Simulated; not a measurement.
# Cost against accuracy in the optics of La3InP (model structure)

Aim: to see which settings the spectrum of La3InP (model structure) depends on, and what each costs. The cell was made here by substitution or stacking, whether or not such a phase is known. It was built so: All N replaced by P and Sc replaced by La in the Pm-3m structure of Sc3InN.

Program: an electronic-structure code. Level of theory: DFT, PBE, plane-wave PAW, default files, scalar-relativistic, independent-particle optical response without local fields. Results are calculated unless marked as measured.

## Step 1: Set-up

It takes space group Pm-3m (No. 221, cubic). The conventional cell has a = 5.262 Å, b = 5.262 Å, c = 5.262 Å, α = 90.00°, β = 90.00°, γ = 90.00°. Nearest to La lie 2 P at 2.63 Å and 4 In at 3.72 Å and 8 La at 3.72 Å. Nearest to In lie 12 La at 3.72 Å. Nearest to P lie 6 La at 2.63 Å. All N replaced by P and Sc replaced by La in the Pm-3m structure of Sc3InN. Farther neighbours are not listed.

## Step 2: Relaxation

The structure was built or cut out here, so it is relaxed before any spectrum is computed.

This step: DFT, PBE, plane-wave PAW, default files, scalar-relativistic, relaxation.

File input.yaml:

```yaml
crystal:
  lattice:
    - [5.26216523, 0.0, 0.0]
    - [0.0, 5.26216523, 0.0]
    - [0.0, 0.0, 5.26216523]
  atoms:
    - { symbol: La, position: [0.5, 0.0, 0.5] }
    - { symbol: La, position: [0.0, 0.5, 0.5] }
    - { symbol: La, position: [0.5, 0.5, 0.0] }
    - { symbol: In, position: [0.0, 0.0, 0.0] }
    - { symbol: P, position: [0.5, 0.5, 0.5] }
kpoints:
  mp_grid: { grid: [4, 4, 4] }
scf:
  occupations: { method: fermi_dirac, width: 0.05 }
hamiltonian:
  xc: pbe
  pseudopotentials: { kind: paw }
output:
  forces: true
  stress: true
relax:
  f_tol: 0.02
  max_steps: 50
  cell: {}
```

Run with:

```sh
> dft run input.yaml --threads 2 --pin off --max-ram 5120MiB --backend cpu --events-out ev --progress --plain --runs-dir out
```

Numbers of over 12 decimals in the logs are rounded to 6 here.

The program printed:

```text
Engine: dft, aarch64-unknown-linux-gnu
Pseudopotentials: kind: paw
Pseudopotential: La, paw, valence charge 11, recommended cutoff 420 eV (normal), La.paw
Pseudopotential: In, paw, valence charge 13, recommended cutoff 420 eV (normal), In.paw
Pseudopotential: P, paw, valence charge 5, recommended cutoff 420 eV (normal), P.paw
Functional definition: PBE
  parameter kappa = 0.804
[...]
F+E_penalty+E_count = -25107.37729602 eV   max|allowed force component| = 4.418e-30 eV/Å   (the final SCF, on the basis selected at the relaxed cell)
  cell:  # Å, volume = 175.8408 Å³
    - [5.602388, 0, 0]
    - [0, 5.602388, 0.0]
    - [0, 0, 5.602388]
  atoms:
    - { symbol: La, position: [0.5, 0, 0.5] }
    - { symbol: La, position: [0, 0.5, 0.5] }
    - { symbol: La, position: [0.5, 0.5, 0] }
    - { symbol: In, position: [0, 0, 0] }
    - { symbol: P, position: [0.5, 0.5, 0.5] }
[key lines of the parts left out:]
SCF converged after 6 iterations
Free energy (F): -25107.377296 eV
Fermi energy:    8.832254 eV
P = ⅓ Tr σ = 0.0144 GPa (0.144 kbar)
```

Wall time 9.2 s (2 threads of Arm Neoverse V2, shared host); peak memory 0.47 GiB; 18 s of CPU time.

Step by step:

```csv
step,energy less that of the first step (eV),largest force component (eV/Å),pressure (GPa),volume (Å³)
1,0.0000,0.0000,12.77,145.71
2,-0.9807,0.0000,2.34,168.08
3,-1.0317,0.0000,0.46,174.07
4,-1.0339,0.0000,-0.04,175.84
5*,-1.0389,0.0000,0.01,175.84
```

Relaxation steps marked * repeat the geometry before them on a plane-wave basis chosen anew for their cell, so energy and pressure can jump there.

Forces are held to the 48 operations that the run works with; a distortion that breaks them can't arise in this run.

```csv
"conventional cell, symmetrised",before,after,change
a (Å),5.262,5.602,+6.5 %
b (Å),5.262,5.602,+6.5 %
c (Å),5.262,5.602,+6.5 %
volume (Å³/atom),29.14,35.17,+20.7 %
```

The relaxation ends with a pressure of 0.01 GPa.

## Step 3: Spectrum

The spectrum is a sum over vertical transitions between filled and empty bands at the fixed density, so many empty bands are needed.

This step: DFT, PBE, plane-wave PAW, default files, scalar-relativistic, independent-particle optical response without local fields.

File input.yaml:

```yaml
crystal:
  lattice:
    - [5.6023883336, 0.0, 0.0]
    - [0.0, 5.6023883336, 0.0]
    - [0.0, 0.0, 5.6023883336]
  atoms:
    - { symbol: La, position: [0.5, 0.0, 0.5] }
    - { symbol: La, position: [0.0, 0.5, 0.5] }
    - { symbol: La, position: [0.5, 0.5, 0.0] }
    - { symbol: In, position: [0.0, 0.0, 0.0] }
    - { symbol: P, position: [0.5, 0.5, 0.5] }
kpoints:
  mp_grid: { grid: [5, 5, 5] }
scf:
  occupations: { method: fermi_dirac, width: 0.1 }
hamiltonian:
  xc: pbe
  pseudopotentials: { kind: paw }
output:
  optics:
    e_range: [0, 40]
    de: 0.05
    sigma: 0.2
    drude_damping: 0.2
    nscf_kmesh: { grid: [6, 6, 6] }
    bands: auto
```

The program printed:

```text
[...]
Crystal: 5 atoms, lattice volume = 175.841 Å³
Basis set: ecut = 420 eV, 3407 PW (Γ)
Bands: 31, of which v1, the nominal top of the filled ones, is band 26 counted from 1 (25 counted from 0)
[...]
k-points: 10 of 125
[...]
SCF 1 converged in 10 iterations: F = -25107.449236 eV  dr2 = 4.67e-12
[...]
SCF converged after 10 iterations
Free energy (F): -25107.449236 eV
[...]
Fermi energy:    8.778193 eV
[...]
(head of the table of spectra)
# intraband_term = drude
# n_periodic_directions = 3
# eps1_interband_at_0(xx yy zz xy xz yz) = 55.913681 55.913681 55.913681 0.000000 0.000000 -0.000000
# eps1_interband_at_0_completed(xx yy zz) = 55.939737 55.939737 55.939737
# k_sum = mesh_cells
# eps2_relative_error = 0.0014
# drude_weight_relative_error = 0.0023
# eps1_interband_at_0_relative_error = 0.0060
# f_sum_interband_n_eff(xx yy zz) = 44.506598 44.506598 44.506598
# f_sum_interband_n_eff_momentum_only(xx yy zz) = 40.416599 40.416599 40.416599
# fermi_ev = 8.802048
# fermi_mp_grid = 6 6 6
# fermi_mp_shift = 0 0 0
# occupation_method = fermi_dirac
# smearing_width_ev = 1e-1
# drude_damping_ev = 2e-1
# drude_plasma_energy_squared_ev2(xx yy zz xy xz yz) = 7.246237 7.246237 7.246237 0.000000 0.000000 0.000000
# drude_plasma_energy_ev(xx yy zz) = 2.691884 2.691884 2.691884
# f_sum_intraband_n_eff(xx yy zz) = 0.924097 0.924097 0.924097
# f_sum_n_eff(xx yy zz) = 45.430695 45.430695 45.430695 of n_electrons = 51.000000
```

Run time: 2.3 min. Hardware: 2 threads; peak memory 2 GiB; 4.6 min of CPU time.

This step gave:

- main peak of the optical conductivity above 1 eV, first axis: 19.52 eV
- centre of weight of the strongest loss peak in the window: 24.45 eV
- Drude plasma energy, first axis: 2.692 eV
- bands summed: 137
- spectra valid up to: 29.13 eV
- program's estimate of the k-sum error in Im epsilon: 0.14 %
- electrons in the f-sum: 45.43

The Im ε, any direction has structure finer than the step of the table below, so its rows give means over 0.5 eV, whole bins alone (the curve runs from 0.3 to 27.1 eV). Peaks (eV: height): 1.05: 36.1.

Table of Im ε, any direction by photon energy; means over each step:

photon energy (eV), Im ε, any direction and a bar:
```
      1.0       33.7 ##############################
      1.5       23.4 #####################
      2.0       13.1 ############
      2.5        9.3 ########
      3.0       11.5 ##########
      3.5       10.3 #########
      4.0        7.2 ######
      4.5        6.2 #####
      5.0        4.7 ####
      5.5        3.5 ###
      6.0        2.5 ##
      6.5        2.8 ##
      7.0        3.0 ###
      7.5        2.2 ##
      8.0        1.8 #
      8.5        1.4 #
      9.0        1.2 #
      9.5        1.0 #
     10.0        1.0 #
     10.5        0.7 
     11.0        0.5 
     11.5        0.5 
     12.0        0.6 
     12.5        0.5 
     13.0        0.3 
     13.5        0.4 
     14.0        0.4 
     14.5        0.4 
     15.0        0.4 
     15.5        0.2 
     16.0        0.2 
     16.5        0.7 
     17.0        1.5 #
     17.5        1.7 #
     18.0        1.8 #
     18.5        1.6 #
     19.0        2.0 ##
     19.5        2.7 ##
     20.0        1.1 #
     20.5        0.7 
     21.0        1.2 #
     21.5        1.6 #
     22.0        1.0 #
     22.5        0.8 #
     23.0        0.6 
     23.5        0.4 
     24.0        0.5 
     24.5        0.5 
     25.0        0.4 
     25.5        0.3 
     26.0        0.3 
     26.5        0.3
```

## Step 4: Bands of the ground state alone

How many empty bands does the window need?

Edit input.yaml of step 3 so:

```diff
@@ -15,2 +15,3 @@
   occupations: { method: fermi_dirac, width: 0.1 }
+  n_extra_bands: 9
 hamiltonian:
@@ -25,2 +26,2 @@
     nscf_kmesh: { grid: [6, 6, 6] }
-    bands: auto
+    bands: scf
```

The program printed:

```text
[...]
Crystal: 5 atoms, lattice volume = 175.841 Å³
Basis set: ecut = 420 eV, 3407 PW (Γ)
Bands: 35, of which v1, the nominal top of the filled ones, is band 26 counted from 1 (25 counted from 0)
[...]
k-points: 10 of 125
[...]
SCF 1 converged in 10 iterations: F = -25107.449236 eV  dr2 = 3.72e-12
[...]
SCF converged after 10 iterations
Free energy (F): -25107.449236 eV
[...]
Fermi energy:    8.778193 eV
[...]
(head of the table of spectra)
# intraband_term = drude
# n_periodic_directions = 3
[...]
# k_sum = mesh_cells
# eps2_relative_error = 0.0041
# drude_weight_relative_error = 0.0261
# eps1_interband_at_0_relative_error = 0.0385
# f_sum_interband_n_eff(xx yy zz) = 10.049142 10.049142 10.049142
# f_sum_interband_n_eff_momentum_only(xx yy zz) = 14.611752 14.611752 14.611752
# fermi_ev = 8.803700
# fermi_mp_grid = 6 6 6
# fermi_mp_shift = 0 0 0
# occupation_method = fermi_dirac
# smearing_width_ev = 1e-1
# drude_damping_ev = 2e-1
[...]
# drude_plasma_energy_ev(xx yy zz) = 2.696426 2.696426 2.696426
# f_sum_intraband_n_eff(xx yy zz) = 0.927218 0.927218 0.927218
# f_sum_n_eff(xx yy zz) = 10.976360 10.976360 10.976360 of n_electrons = 51.000000
# n_bands = 35
```

Run time: 2.2 min. Hardware: 2 threads; peak memory 0.82 GiB; 4.4 min of CPU time.

## Step 5: Spin-orbit coupling

Spin-orbit coupling splits p, d and f bands, most on heavy atoms, and doubles the states to solve for.

This step: DFT, PBE, plane-wave PAW, default files, with spin-orbit coupling, independent-particle optical response without local fields.

input.yaml, the sections that differ from step 4:

```yaml
scf:
  occupations: { method: fermi_dirac, width: 0.1 }
hamiltonian:
  xc: pbe
  pseudopotentials: { kind: paw_fr }
magnetization:
  noncollinear: true
  spin_orbit: true
output:
  optics:
    e_range: [0, 15]
    de: 0.05
    sigma: 0.2
    drude_damping: 0.2
    nscf_kmesh: { grid: [6, 6, 6] }
    bands: { spectra_wanted_up_to: 15 }
# crystal, kpoints: as in step 4
```

The program printed:

```text
Engine: dft, aarch64-unknown-linux-gnu
Pseudopotentials: kind: paw_fr
Pseudopotential: La, paw_fr, valence charge 11, recommended cutoff 420 eV (normal), La.paw#standard-fr
Pseudopotential: In, paw_fr, valence charge 13, recommended cutoff 420 eV (normal), In.paw#standard-fr
Pseudopotential: P, paw_fr, valence charge 5, recommended cutoff 420 eV (normal), P.paw#standard-fr
Functional definition: PBE
  parameter kappa = 0.804
  parameter beta = 0.066725
  exchange = pbe_x(kappa = kappa, mu = beta*pi^2/3)
  correlation = pbe_c(beta = beta)
non-collinear run that drives no moment, with spin-orbit: no starting moment large enough to seed its density (crystal.atoms[].spin), no starting occupations that ask for one, no magnetisation constraint and no magnetic field, so the semilocal B_xc is pinned to zero
Crystal: 5 atoms, lattice volume = 175.841 Å³
Basis set: ecut = 420 eV, 3407 PW (Γ)
Bands: 62, of which v1, the nominal top of the filled ones, is band 51 counted from 1 (50 counted from 0)
Symmetry: 48 space group operations + 48 with time reversal
Magnetic group: BNS 221.93 (UNI 1595), of the structure as read, at distance tolerance 5.6e-5 Å
k-points: 10 of 125
Projection manifold: j_resolved (fully-relativistic pseudo-atomic orbitals)
Non-local potential: La, projectors of the file, l = 0: 3, l = 1: 4, l = 2: 4, l = 3: 6
Non-local potential: In, projectors of the file, l = 0: 2, l = 1: 4, l = 2: 4, l = 3: 4
Non-local potential: P, projectors of the file, l = 0: 2, l = 1: 4, l = 2: 4
PAW form: soft (Blöchl's): semilocal exchange-correlation on the pseudo side does not see the compensation charge
PAW one-centre angular grid: La, 590 points (default); XC on 64 Gauss nodes
PAW one-centre angular grid: In, 590 points (default); XC on 64 Gauss nodes
PAW one-centre angular grid: P, 110 points (default); XC on 64 Gauss nodes
Initial density: superposition of atomic densities (chi_scale 0.1, normalization cell, long waves kept (reshape's long-wave potential 0.00 eV rms))
Initial wavefunctions: pseudopotential atomic-orbital guess
Functional: x = pbe(κ = 0.804, μ = 0.219515), c = pbe(β = 0.066725)
SCF iter   1: F=—  HF=-25127.472989 eV  |F-HF|=—  |Δ(HF+E_count)|=         —  Δρ=3.29e-2  dr2=9.03e0  dr2_m=0.00e0 (ungated)  ethr=3.10e-3  |M|=0.00e0 ∫|m|=0.00e0 μB  |m|>n=0.0e0 m-floor=0.0e0 τ_xc=0.0e0  β_m=0.30  ⟨swp⟩=5.7  Hψ=1921  notcnv=0
preconditioner: auto → Kerker (q_TF=auto, 2.220 Å⁻¹)  [metal: Δε(μ)=0.065 eV  Ē_g=9.891 eV  σ=0.100 eV  W_gap=0.16  n_scr=26 (ndim 8)  ℏωp=17.5 eV  f_vac=0.000  D(μ)=5.02/eV (n_scr^D=32)]
spin=Noncollinear: Kerker preconditioning applied to the charge; magnetization (m_x, m_y, m_z) channels mix plain (no charge-response kernel on spin).
SCF iter   2: F=—  HF=-25126.395646 eV  |F-HF|=—  |Δ(HF+E_count)|=    1.08e0  Δρ=2.36e-2  dr2=4.83e0  dr2_m=0.00e0 (ungated)  ethr=3.10e-3  |M|=0.00e0 ∫|m|=0.00e0 μB  |m|>n=0.0e0 m-floor=0.0e0 τ_xc=0.0e0  β_m=0.65  ⟨swp⟩=3.0  Hψ=559  notcnv=0
SCF iter   3: F=—  HF=-25125.322611 eV  |F-HF|=—  |Δ(HF+E_count)|=    1.07e0  Δρ=4.36e-3  dr2=4.39e-2  dr2_m=0.00e0 (ungated)  ethr=3.10e-3  |M|=0.00e0 ∫|m|=0.00e0 μB  |m|>n=0.0e0 m-floor=0.0e0 τ_xc=0.0e0  β_m=0.70  ⟨swp⟩=5.1  Hψ=580  notcnv=0
SCF iter   4: F=—  HF=-25125.322010 eV  |F-HF|=—  |Δ(HF+E_count)|=   6.01e-4  Δρ=1.90e-3  dr2=8.95e-3  dr2_m=0.00e0 (ungated)  ethr=8.61e-5  |M|=0.00e0 ∫|m|=0.00e0 μB  |m|>n=0.0e0 m-floor=0.0e0 τ_xc=0.0e0  β_m=0.85  ⟨swp⟩=3.6  Hψ=528  notcnv=0  defer=2
SCF iter   5: F=—  HF=-25125.322464 eV  |F-HF|=—  |Δ(HF+E_count)|=   4.54e-4  Δρ=4.62e-4  dr2=6.10e-4  dr2_m=0.00e0 (ungated)  ethr=1.76e-5  |M|=0.00e0 ∫|m|=0.00e0 μB  |m|>n=0.0e0 m-floor=0.0e0 τ_xc=0.0e0  β_m=0.93  ⟨swp⟩=2.2  Hψ=409  notcnv=0
SCF iter   6: F=—  HF=-25125.322555 eV  |F-HF|=—  |Δ(HF+E_count)|=   9.14e-5  Δρ=9.21e-5  dr2=3.14e-5  dr2_m=0.00e0 (ungated)  ethr=1.20e-6  |M|=0.00e0 ∫|m|=0.00e0 μB  |m|>n=0.0e0 m-floor=0.0e0 τ_xc=0.0e0  β_m=0.96  ⟨swp⟩=2.0  Hψ=407  notcnv=0
SCF iter   7: F=—  HF=-25125.322554 eV  |F-HF|=—  |Δ(HF+E_count)|=   1.09e-6  Δρ=3.15e-5  dr2=3.06e-6  dr2_m=0.00e0 (ungated)  ethr=6.15e-8  |M|=0.00e0 ∫|m|=0.00e0 μB  |m|>n=0.0e0 m-floor=0.0e0 τ_xc=0.0e0  β_m=0.98  ⟨swp⟩=3.2  Hψ=609  notcnv=0
SCF iter   8: F=—  HF=-25125.322489 eV  |F-HF|=—  |Δ(HF+E_count)|=   6.52e-5  Δρ=1.03e-5  dr2=3.21e-7  dr2_m=0.00e0 (ungated)  ethr=6.01e-9  |M|=0.00e0 ∫|m|=0.00e0 μB  |m|>n=0.0e0 m-floor=0.0e0 τ_xc=0.0e0  β_m=0.98  ⟨swp⟩=2.1  Hψ=415  notcnv=0
SCF iter   9: F=—  HF=-25125.322489 eV  |F-HF|=—  |Δ(HF+E_count)|=   1.37e-8  Δρ=2.33e-6  dr2=9.12e-9  dr2_m=0.00e0 (ungated)  ethr=6.30e-10  |M|=0.00e0 ∫|m|=0.00e0 μB  |m|>n=0.0e0 m-floor=0.0e0 τ_xc=0.0e0  β_m=0.99  ⟨swp⟩=2.3  Hψ=498  notcnv=0
SCF iter  10: F=—  HF=-25125.322489 eV  |F-HF|=—  |Δ(HF+E_count)|=   6.07e-9  Δρ=7.32e-7  dr2=1.16e-9  dr2_m=0.00e0 (ungated)  ethr=1.79e-11  |M|=0.00e0 ∫|m|=0.00e0 μB  |m|>n=0.0e0 m-floor=0.0e0 τ_xc=0.0e0  β_m=0.97  ⟨swp⟩=3.6  Hψ=634  notcnv=0
SCF iter  11: F=—  HF=-25125.322489 eV  |F-HF|=—  |Δ(HF+E_count)|=  3.64e-12  Δρ=1.32e-7  dr2=4.26e-11  dr2_m=0.00e0 (ungated)  ethr=2.27e-12  |M|=0.00e0 ∫|m|=0.00e0 μB  |m|>n=0.0e0 m-floor=0.0e0 τ_xc=0.0e0  β_m=0.98  ⟨swp⟩=2.8  Hψ=646  notcnv=0
SCF iter  12: F=-25125.322489 eV  HF=-25125.322489 eV  |F-HF|=3.64e-12  |Δ(HF+E_count)|=  6.55e-11  Δρ=3.18e-8  dr2=1.41e-12  dr2_m=0.00e0 (ungated)  ethr=1.00e-12  |M|=0.00e0 ∫|m|=0.00e0 μB  |m|>n=0.0e0 m-floor=0.0e0 τ_xc=0.0e0  ⟨swp⟩=15.0  Hψ=1415  notcnv=0
SCF 1 converged in 12 iterations: F = -25125.322489 eV  dr2 = 1.41e-12
[...]
NSCF: frozen V_eff on 20 k-points
```

Run time: 25 min. Hardware: 2 threads; peak memory 3.3 GiB.

The column dr2 measures how far the density is from self-consistency, as an energy; F and HF (Harris–Foulkes) agree once it is small.

The run was cut off at the time limit after its SCF cycle had converged; no result of it is taken.

## Step 6: Denser mesh, 8×8×8

A change of the response mesh tests the sum over the zone.

This step: DFT, PBE, plane-wave PAW, default files, scalar-relativistic, independent-particle optical response without local fields.

input.yaml, the sections that differ from step 5:

```yaml
hamiltonian:
  xc: pbe
  pseudopotentials: { kind: paw }
output:
  optics:
    e_range: [0, 40]
    de: 0.05
    sigma: 0.2
    drude_damping: 0.2
    nscf_kmesh: { grid: [8, 8, 8] }
    bands: auto
# crystal, kpoints, scf: as in step 5
# magnetization: removed
```

The program printed:

```text
[...]
Crystal: 5 atoms, lattice volume = 175.841 Å³
Basis set: ecut = 420 eV, 3407 PW (Γ)
Bands: 31, of which v1, the nominal top of the filled ones, is band 26 counted from 1 (25 counted from 0)
[...]
k-points: 10 of 125
[...]
SCF 1 converged in 10 iterations: F = -25107.449236 eV  dr2 = 4.67e-12
[...]
SCF converged after 10 iterations
Free energy (F): -25107.449236 eV
[...]
Fermi energy:    8.778193 eV
[...]
(head of the table of spectra)
# intraband_term = drude
# n_periodic_directions = 3
[...]
# eps1_interband_at_0_completed(xx yy zz) = 55.972884 55.972884 55.972884
# k_sum = mesh_cells
# eps2_relative_error = 0.0067
# drude_weight_relative_error = 0.0033
# eps1_interband_at_0_relative_error = 0.0062
# f_sum_interband_n_eff(xx yy zz) = 44.504958 44.504958 44.504958
# f_sum_interband_n_eff_momentum_only(xx yy zz) = 40.421087 40.421087 40.421087
# fermi_ev = 8.802041
# fermi_mp_grid = 8 8 8
# fermi_mp_shift = 0 0 0
# occupation_method = fermi_dirac
# smearing_width_ev = 1e-1
# drude_damping_ev = 2e-1
[...]
# drude_plasma_energy_ev(xx yy zz) = 2.693251 2.693251 2.693251
# f_sum_intraband_n_eff(xx yy zz) = 0.925036 0.925036 0.925036
# f_sum_n_eff(xx yy zz) = 45.429994 45.429994 45.429994 of n_electrons = 51.000000
```

The job ended after 3.5 min (2 threads; peak memory 2.3 GiB).

Numbers from this step:

```
centre of weight of the strongest loss peak in the window : 24.44 eV
Drude plasma energy, first axis                           : 2.693 eV
spectra valid up to                                       : 29.18 eV
program's estimate of the k-sum error in Im epsilon       : 0.67 %
```

The Im ε has structure finer than the step of the table below, so its rows give means over 1 eV, whole bins alone (the curve runs from 0.3 to 27.1 eV). Peaks (eV: height): base run 1.1: 36.1; denser mesh, 8×8×8 1.1: 36.0.

The runs together. Im ε against photon energy; means over each step:

```csv
photon energy (eV),base run,"denser mesh, 8×8×8"
1,30.8,30.8
2,13.8,13.8
3,11.0,11.0
4,7.45,7.45
5,4.70,4.70
6,2.66,2.66
7,2.87,2.87
8,1.77,1.77
9,1.17,1.17
10,0.908,0.908
11,0.541,0.541
12,0.538,0.538
13,0.350,0.350
14,0.371,0.371
15,0.369,0.369
16,0.272,0.273
17,1.40,1.39
18,1.73,1.73
19,2.11,2.11
20,1.35,1.35
21,1.22,1.22
22,1.13,1.13
23,0.587,0.587
24,0.464,0.464
25,0.389,0.389
26,0.297,0.297
```

The conductivity's main peak above 1 eV stays at 19.5 eV, the Drude plasma energy along the first axis stays at 2.69 eV and the centre of weight of the strongest loss peak stays at 24.4 eV, at 1.5 times the base run's time.

(Continued in part 2 of 2.)

[Logs are printed without paths, hosts, clocks, repeated set-up lines and the standing remarks that a program may print on its own settings, such as how far it seeks lower states.]

[Hosts, paths, dates, database ids (printed as entryN), source tags and the programs' standing remarks are cut or masked in the printed files.]
